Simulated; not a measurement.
**Optical spectrum of WS2, level by level**

Settings are changed, step by step, from a base run on WS2.

Method: DFT, PBE, plane-wave PAW, default files, scalar-relativistic, independent-particle optical response without local fields.

### Step 1. The structure

The cell holds 3 atoms: 1 W and 2 S. Cell: a = 3.180 Å, b = 3.180 Å, c = 30.050 Å, α = 90.0°, β = 90.0°, γ = 120.0°. It derives from WS2. One layer cut from layered WS2. Vacuum lies along c. The height across the vacuum is the one that the program set for its solve, not the one typed.

### Step 2. Relaxation

The structure was built or cut out here, so it is relaxed before any spectrum is computed.

This step: DFT, PBE, plane-wave PAW, default files, scalar-relativistic, relaxation.

input.yaml reads:

```yaml
crystal:
  lattice:
    - [3.18, 0.0, 0.0]
    - [-1.59, 2.75396078, 0.0]
    - [0.0, 0.0, 19.125]
  atoms:
    - { symbol: W, position: [0.0, 0.0, 0.5] }
    - { symbol: S, position: [0.33333333, 0.66666667, 0.41830065] }
    - { symbol: S, position: [0.33333333, 0.66666667, 0.58169935] }
  periodic: [true, true, false]
kpoints:
  mp_grid: { grid: [10, 10, 1] }
scf:
  occupations: { method: fermi_dirac, width: 0.05 }
hamiltonian:
  xc: pbe
  pseudopotentials: { kind: paw }
output:
  forces: true
  stress: true
relax:
  f_tol: 0.02
  max_steps: 50
  cell: {}
```

Started as:

```bash
dft run input.yaml --threads 4 --pin off --max-ram 8192MiB --backend cpu --events-out ev --progress --plain --runs-dir out
```

Numbers of over 12 decimals in the logs are rounded to 6 here.

The program printed:

```text
[...]
F+E_penalty+E_count = -12191.43706019 eV   max|allowed force component| = 3.194e-5 eV/Å   (the final SCF, on the basis selected at the relaxed cell)
  cell:  # Å, volume = 264.3896 Å³
    - [3.187386, 0.0, 0.0]
    - [-1.593693, 2.760357, 0.0]
    - [0.0, 0.0, 30.050000275]
  atoms:
    - { symbol: W, position: [4.1119371588776426e-18, 5.345518265181901e-17, 0.318220] }
    - { symbol: S, position: [0.333333, 0.666667, 0.265935] }
    - { symbol: S, position: [0.333333, 0.666667, 0.370504] }
[key lines of the parts left out:]
SCF converged after 6 iterations
Free energy (F): -12191.437060 eV
Fermi energy:    -4.763579 eV
P = ½ c Tr σ = 0.0020 N/m
```

The job ended after 6.5 s (4 threads of Arm Neoverse V2, shared host; peak memory 0.49 GiB).

With the open boundary the program solves in a cell lengthened to 30.1 Å along the normal; volumes below are of that cell.

Step by step:

```
step  energy less that of the first step (eV)  largest force component (eV/Å)  volume (Å³)
   1                                   0.0000                          0.2233       263.17
   2                                  -0.0024                          0.1015       264.03
   3                                  -0.0030                          0.0029       264.62
   4                                  -0.0030                          0.0000       264.39
  5*                                  -0.0030                          0.0000       264.39
```

Relaxation steps marked * repeat the geometry before them on a plane-wave basis chosen anew for their cell, so energy and pressure can jump there.

Forces are held to the 12 operations that the run works with; a distortion that breaks them can't arise in this run.

```
cell as run  before  after  change
      a (Å)   3.180  3.187  +0.2 %
      b (Å)   3.180  3.187  +0.2 %
```

Final coordinates:

```
W S
1.0
     3.18739    0.00000    0.00000
    -1.59369    2.76036    0.00000
     0.00000    0.00000   30.05000
W S
1 2
Direct
  0.00000 0.00000 0.31822
  0.33333 0.66667 0.26593
  0.33333 0.66667 0.37050
```

The relaxation ends with a largest force component of 3.2e-5 eV/Å.

### Step 3. Spectrum

The spectrum is a sum over vertical transitions between filled and empty bands at the fixed density, so many empty bands are needed.

This step: DFT, PBE, plane-wave PAW, default files, scalar-relativistic, independent-particle optical response without local fields.

input.yaml reads:

```yaml
crystal:
  lattice:
    - [3.1873855034, 0.0, 0.0]
    - [-1.5936927517, 2.7603568176, 0.0]
    - [0.0, 0.0, 18.14]
  atoms:
    - { symbol: W, position: [0.0, 0.0, 0.5] }
    - { symbol: S, position: [0.3333333333, 0.6666666667, 0.4133872889] }
    - { symbol: S, position: [0.3333333333, 0.6666666667, 0.5866127111] }
kpoints:
  mp_grid: { grid: [10, 10, 1] }
scf:
  occupations: { method: fixed }
hamiltonian:
  xc: pbe
  pseudopotentials: { kind: paw }
output:
  optics:
    e_range: [0, 20]
    de: 0.05
    sigma: 0.1
    nscf_kmesh: { grid: [18, 18, 1] }
    bands: { spectra_wanted_up_to: 20 }
```

The program printed:

```text
[...]
Crystal: 3 atoms, lattice volume = 159.602 Å³
Basis set: ecut = 420 eV, 3145 PW (Γ)
Bands: 17, of which v1, the nominal top of the filled ones, is band 13 counted from 1 (12 counted from 0)
[...]
k-points: 14 of 100 (time reversal used)
[...]
SCF 1 converged in 9 iterations: F = -12191.437262 eV  dr2 = 6.83e-12
[...]
SCF converged after 9 iterations
Free energy (F): -12191.437262 eV
[...]
Fermi energy:    -0.147917 eV
[...]
(head of the table of spectra)
# eps_inf(xx yy zz) = 5.566197 5.566197 3.376139
# eps_inf_bands = all
# eps_inf_summed_bands(xx yy zz) = 5.554359 5.554359 3.365537
# eps_inf_completed(xx yy zz) = 5.566197 5.566197 3.376139
# k_sum = mesh_cells
# eps2_relative_error = 0.0008
# eps_inf_relative_error = 0.0038
# f_sum_n_eff(xx yy zz) = 21.856896 21.856896 22.050739 of n_electrons = 26.000000
# f_sum_n_eff_momentum_only(xx yy zz) = 22.700748 22.700748 22.825038
# n_bands = 67
# n_bands_set_by = photon_energy
# valid_up_to_ev = 26.834154
# evaluated_top_ev = 103.900000
# all_electron_strengths = true
# band_completion = completed
# lanczos_steps = 7
# wanted_up_to_ev = 20.000000
# change_inside_cells = 0.0010 (estimated)
```

It took 28 s on 4 threads; peak memory 1 GiB; 1.8 min of CPU time.

Numbers from this step:

```
static polarisability along x                         : 6.591 Å
onset (0.5 % absorbance, or the direct gap if higher) : 1.810 eV
strongest absorbance peak                             : 3.046 eV
peak absorbance                                       : 25.13 %
least direct gap on the mesh                          : 1.810 eV
bands summed                                          : 67
spectra valid up to                                   : 26.83 eV
program's estimate of the k-sum error in Im epsilon   : 0.08 %
electrons in the f-sum                                : 21.86
```

The absorbance of the free sheet, E ∥ x or y has structure finer than the step of the table below, so its rows give means over 0.5 eV, whole bins alone (the curve runs from 0 to 20 eV). Peaks (eV: height): 3.05: 25.1, 4.15: 19.2, 5.70: 17.9, 6.60: 18.7, 7.35: 17.1, 10.25: 14.6, 11.25: 16.6.

The absorbance of the free sheet, E ∥ x or y by photon energy; means over each step:

```
photon energy (eV)  absorbance of the free sheet, E ∥ x or y (%)
               1.0                                             0
               1.5                                        0.0742
               2.0                                          3.66
               2.5                                          7.11
               3.0                                          20.6
               3.5                                          12.5
               4.0                                          14.6
               4.5                                          16.8
               5.0                                          16.2
               5.5                                          15.7
               6.0                                          14.8
               6.5                                          15.7
               7.0                                          14.5
               7.5                                          12.2
               8.0                                          9.63
               8.5                                          11.5
               9.0                                          8.79
               9.5                                          10.6
              10.0                                          12.7
              10.5                                          11.7
              11.0                                          13.7
              11.5                                          12.9
              12.0                                          11.4
              12.5                                          10.9
              13.0                                          10.9
              13.5                                          8.41
              14.0                                          8.89
              14.5                                          6.95
              15.0                                          6.84
              15.5                                          5.88
              16.0                                          6.59
              16.5                                          4.62
              17.0                                          3.84
              17.5                                          3.82
              18.0                                          3.35
              18.5                                          2.59
              19.0                                          2.06
              19.5                                          1.66
```

### Step 4. Coarser mesh, 6×6×1

The spectrum is a sum over the zone, so the mesh is the first thing to converge.

Edit input.yaml of step 3 so:

```diff
@@ -21,3 +21,3 @@
     sigma: 0.1
-    nscf_kmesh: { grid: [18, 18, 1] }
+    nscf_kmesh: { grid: [6, 6, 1] }
     bands: { spectra_wanted_up_to: 20 }
```

The program printed:

```text
[...]
Crystal: 3 atoms, lattice volume = 159.602 Å³
Basis set: ecut = 420 eV, 3145 PW (Γ)
Bands: 17, of which v1, the nominal top of the filled ones, is band 13 counted from 1 (12 counted from 0)
[...]
k-points: 14 of 100 (time reversal used)
[...]
SCF 1 converged in 9 iterations: F = -12191.437262 eV  dr2 = 6.83e-12
[...]
SCF converged after 9 iterations
Free energy (F): -12191.437262 eV
[...]
Fermi energy:    -0.147917 eV
[...]
(head of the table of spectra)
# eps_inf(xx yy zz) = 5.566495 5.566495 3.376241
# eps_inf_bands = all
# eps_inf_summed_bands(xx yy zz) = 5.554825 5.554825 3.365709
# eps_inf_completed(xx yy zz) = 5.566495 5.566495 3.376241
# k_sum = mesh_cells
# eps2_relative_error = 0.0018
# eps_inf_relative_error = 0.0039
# f_sum_n_eff(xx yy zz) = 21.858532 21.858532 22.052694 of n_electrons = 26.000000
# f_sum_n_eff_momentum_only(xx yy zz) = 22.701432 22.701432 22.827272
# n_bands = 67
# n_bands_set_by = photon_energy
# valid_up_to_ev = 26.526280
# evaluated_top_ev = 103.950000
# all_electron_strengths = true
# band_completion = completed
# lanczos_steps = 8
# wanted_up_to_ev = 20.000000
# change_inside_cells = 0.0029 (estimated)
```

It took 8.3 s on 4 threads; peak memory 0.71 GiB.

This step gave:

```
static polarisability along x                       : 6.592 Å
strongest absorbance peak                           : 3.047 eV
peak absorbance                                     : 25.14 %
spectra valid up to                                 : 26.53 eV
program's estimate of the k-sum error in Im epsilon : 0.18 %
```

The absorbance of the free sheet has structure finer than the step of the table below, so its rows give means over 0.5 eV, whole bins alone (the curve runs from 0 to 20 eV). Peaks (eV: height): base run 3.05: 25.1, 4.15: 19.2, 5.70: 17.9, 6.60: 18.7, 7.35: 17.1, 10.25: 14.6, 11.25: 16.6; coarser mesh, 6×6×1 3.05: 25.1, 4.15: 19.2, 5.70: 17.9, 6.60: 18.7, 7.35: 17.1, 10.25: 14.6, 11.25: 16.6.

The runs together. The absorbance of the free sheet by photon energy; means over each step:

```
photon energy (eV)  base run (%)  coarser mesh, 6×6×1 (%)
               1.0             0                        0
               1.5        0.0742                   0.0752
               2.0          3.66                     3.66
               2.5          7.11                     7.11
               3.0          20.6                     20.6
               3.5          12.5                     12.5
               4.0          14.6                     14.6
               4.5          16.8                     16.8
               5.0          16.2                     16.2
               5.5          15.7                     15.7
               6.0          14.8                     14.8
               6.5          15.7                     15.7
               7.0          14.5                     14.5
               7.5          12.2                     12.2
               8.0          9.63                     9.63
               8.5          11.5                     11.5
               9.0          8.79                     8.80
               9.5          10.6                     10.6
              10.0          12.7                     12.7
              10.5          11.7                     11.7
              11.0          13.7                     13.7
              11.5          12.9                     12.9
              12.0          11.4                     11.4
              12.5          10.9                     10.9
              13.0          10.9                     10.9
              13.5          8.41                     8.40
              14.0          8.89                     8.89
              14.5          6.95                     6.95
              15.0          6.84                     6.83
              15.5          5.88                     5.88
              16.0          6.59                     6.59
              16.5          4.62                     4.62
              17.0          3.84                     3.83
              17.5          3.82                     3.82
              18.0          3.35                     3.35
              18.5          2.59                     2.59
              19.0          2.06                     2.06
              19.5          1.66                     1.66
```

The static polarisability stays at 6.59 Å, the least direct gap stays at 1.81 eV, the onset stays at 1.81 eV and the strongest peak stays at 3.05 eV, in 29 % of the base run's time.

### Step 5. Settings drawn wide

A setting or two is moved away from the usual value to see whether the spectrum cares.

Edit input.yaml of step 4 so:

```diff
@@ -12,3 +12,3 @@
 scf:
-  occupations: { method: fixed }
+  occupations: { method: tetrahedron_uncorrected }
 hamiltonian:
@@ -21,3 +21,3 @@
     sigma: 0.1
-    nscf_kmesh: { grid: [6, 6, 1] }
+    nscf_kmesh: { grid: [18, 18, 1] }
     bands: { spectra_wanted_up_to: 20 }
```

The program printed:

```text
[...]
Crystal: 3 atoms, lattice volume = 159.602 Å³
Basis set: ecut = 420 eV, 3145 PW (Γ)
Bands: 17, of which v1, the nominal top of the filled ones, is band 13 counted from 1 (12 counted from 0)
[...]
k-points: 14 of 100 (time reversal used)
[...]
SCF 1 converged in 10 iterations: F = -12191.437262 eV  dr2 = 5.15e-13
[...]
SCF converged after 10 iterations
Free energy (F): -12191.437262 eV
[...]
Fermi energy:    -0.147915 eV
[...]
(head of the table of spectra)
# eps_inf(xx yy zz) = 5.566197 5.566197 3.376139
# eps_inf_bands = all
# eps_inf_summed_bands(xx yy zz) = 5.554358 5.554358 3.365537
# eps_inf_completed(xx yy zz) = 5.566197 5.566197 3.376139
# k_sum = mesh_cells
# eps2_relative_error = 0.0008
# eps_inf_relative_error = 0.0038
# f_sum_n_eff(xx yy zz) = 21.856896 21.856896 22.050739 of n_electrons = 26.000000
# f_sum_n_eff_momentum_only(xx yy zz) = 22.700749 22.700749 22.825039
# n_bands = 67
# n_bands_set_by = photon_energy
# valid_up_to_ev = 26.834153
# evaluated_top_ev = 103.900000
# all_electron_strengths = true
# band_completion = completed
# lanczos_steps = 7
# wanted_up_to_ev = 20.000000
# change_inside_cells = 0.0010 (estimated)
```

Run time: 28 s. Hardware: 4 threads; peak memory 1 GiB.

Read-outs, printed or worked out from the files:

```
static polarisability along x                       : 6.591 Å
strongest absorbance peak                           : 3.046 eV
peak absorbance                                     : 25.13 %
spectra valid up to                                 : 26.83 eV
program's estimate of the k-sum error in Im epsilon : 0.08 %
```

The absorbance of the free sheet has structure finer than the step of the table below, so its rows give means over 1 eV, whole bins alone (the curve runs from 0 to 20 eV). Peaks (eV: height): base run 3.0: 25.1, 4.2: 19.2, 5.7: 17.9, 6.6: 18.7, 7.3: 17.1, 10.2: 14.6, 11.2: 16.6; settings drawn wide 3.0: 25.1, 4.2: 19.2, 5.7: 17.9, 6.6: 18.7, 7.3: 17.1, 10.2: 14.6, 11.2: 16.6.

The runs together. The absorbance of the free sheet by photon energy; means over each step:

```
photon energy (eV)  base run (%)  settings drawn wide (%)
                 1             0                        0
                 2          2.92                     2.92
                 3          16.3                     16.3
                 4          14.1                     14.1
                 5          16.1                     16.1
                 6          15.0                     15.0
                 7          15.6                     15.6
                 8          9.86                     9.86
                 9          9.75                     9.75
                10          12.2                     12.2
                11          13.4                     13.4
                12          11.3                     11.3
                13          10.3                     10.3
                14          8.18                     8.18
                15          6.56                     6.56
                16          5.98                     5.98
                17          3.96                     3.96
                18          3.28                     3.28
                19          2.06                     2.06
```

The static polarisability stays at 6.59 Å, the least direct gap stays at 1.81 eV, the onset stays at 1.81 eV and the strongest peak stays at 3.05 eV, at about the same cost.

### Step 6. One more variant

In this try the input is made faulty on purpose, to show what that does.

Edit input.yaml of step 5 so:

```diff
@@ -12,3 +12,4 @@
 scf:
-  occupations: { method: tetrahedron_uncorrected }
+  occupations: { method: fixed }
+  max_iter: [1, 2]
 hamiltonian:
```

The program printed:

```text
Error: YAML parse error: error: line 14 column 13: expected string scalar
  --> <input>:14:13
   |
12 | scf:
13 |   occupations: { method: fixed }
14 |   max_iter: [1, 2]
   |             ^ expected string scalar
15 | hamiltonian:
16 |   xc: pbe
   |
```

It took 0.02 s on 4 threads; peak memory 0.022 GiB.

The run ended with an error.

The program's message: “Error: YAML parse error: error: line 14 column 13: expected string scalar”

The fault put into the input: a value of the wrong type.

The base run's input doesn't have this fault.

### Step 7. Uniaxial strain, x +6.0 %

How does the response follow a deformation of the cell?

Edit input.yaml of step 6 so:

```diff
@@ -2,4 +2,4 @@
   lattice:
-    - [3.1873855034, 0.0, 0.0]
-    - [-1.5936927517, 2.7603568176, 0.0]
+    - [3.3786286336, 0.0, 0.0]
+    - [-1.6893143168, 2.7603568176, 0.0]
     - [0.0, 0.0, 18.14]
@@ -13,3 +13,2 @@
   occupations: { method: fixed }
-  max_iter: [1, 2]
 hamiltonian:
```

The program printed:

```text
[...]
Crystal: 3 atoms, lattice volume = 169.178 Å³
Basis set: ecut = 420 eV, 3349 PW (Γ)
Bands: 17, of which v1, the nominal top of the filled ones, is band 13 counted from 1 (12 counted from 0)
[...]
k-points: 31 of 100 (time reversal used)
[...]
SCF 1 converged in 9 iterations: F = -12191.292020 eV  dr2 = 3.18e-12
[...]
SCF converged after 9 iterations
Free energy (F): -12191.292020 eV
[...]
Fermi energy:    -0.311007 eV
[...]
(head of the table of spectra)
# eps_inf(xx yy zz) = 6.001728 5.772449 3.322615
# eps_inf_bands = all
# eps_inf_summed_bands(xx yy zz) = 5.990143 5.760988 3.312253
# eps_inf_completed(xx yy zz) = 6.001728 5.772449 3.322615
# k_sum = mesh_cells
# eps2_relative_error = 0.0007
# eps_inf_relative_error = 0.0038
# f_sum_n_eff(xx yy zz) = 21.822313 21.834078 21.995382 of n_electrons = 26.000000
# f_sum_n_eff_momentum_only(xx yy zz) = 22.662283 22.677399 22.778623
# n_bands = 70
# n_bands_set_by = photon_energy
# valid_up_to_ev = 26.415669
# evaluated_top_ev = 104.050000
# all_electron_strengths = true
# band_completion = completed
# lanczos_steps = 7
# wanted_up_to_ev = 20.000000
# change_inside_cells = 0.0010 (estimated)
```

It took 64 s on 4 threads; peak memory 1.5 GiB; 4.2 min of CPU time.

This step gave:

- static polarisability along x: 7.220 Å
- onset (0.5 % absorbance, or the direct gap if higher): 1.518 eV
- strongest absorbance peak: 3.095 eV
- peak absorbance: 22.54 %
- least direct gap on the mesh: 1.518 eV
- bands summed: 70
- spectra valid up to: 26.42 eV
- program's estimate of the k-sum error in Im epsilon: 0.07 %
- electrons in the f-sum: 21.82

The atoms keep their fractional positions in the strained cell; they aren't relaxed.

The static polarisability goes from 6.59 to 7.22 Å, the least direct gap goes from 1.81 to 1.52 eV, the onset goes from 1.81 to 1.52 eV and the strongest peak goes from 3.05 to 3.09 eV, at 2.3 times the base run's time.

[end of part 1 of 2]

[Logs are printed without paths, hosts, clocks, repeated set-up lines and the standing remarks that a program may print on its own settings, such as how far it seeks lower states.]

[Hosts, paths, dates, database ids (printed as entryN), source tags and the programs' standing remarks are cut or masked in the printed files.]
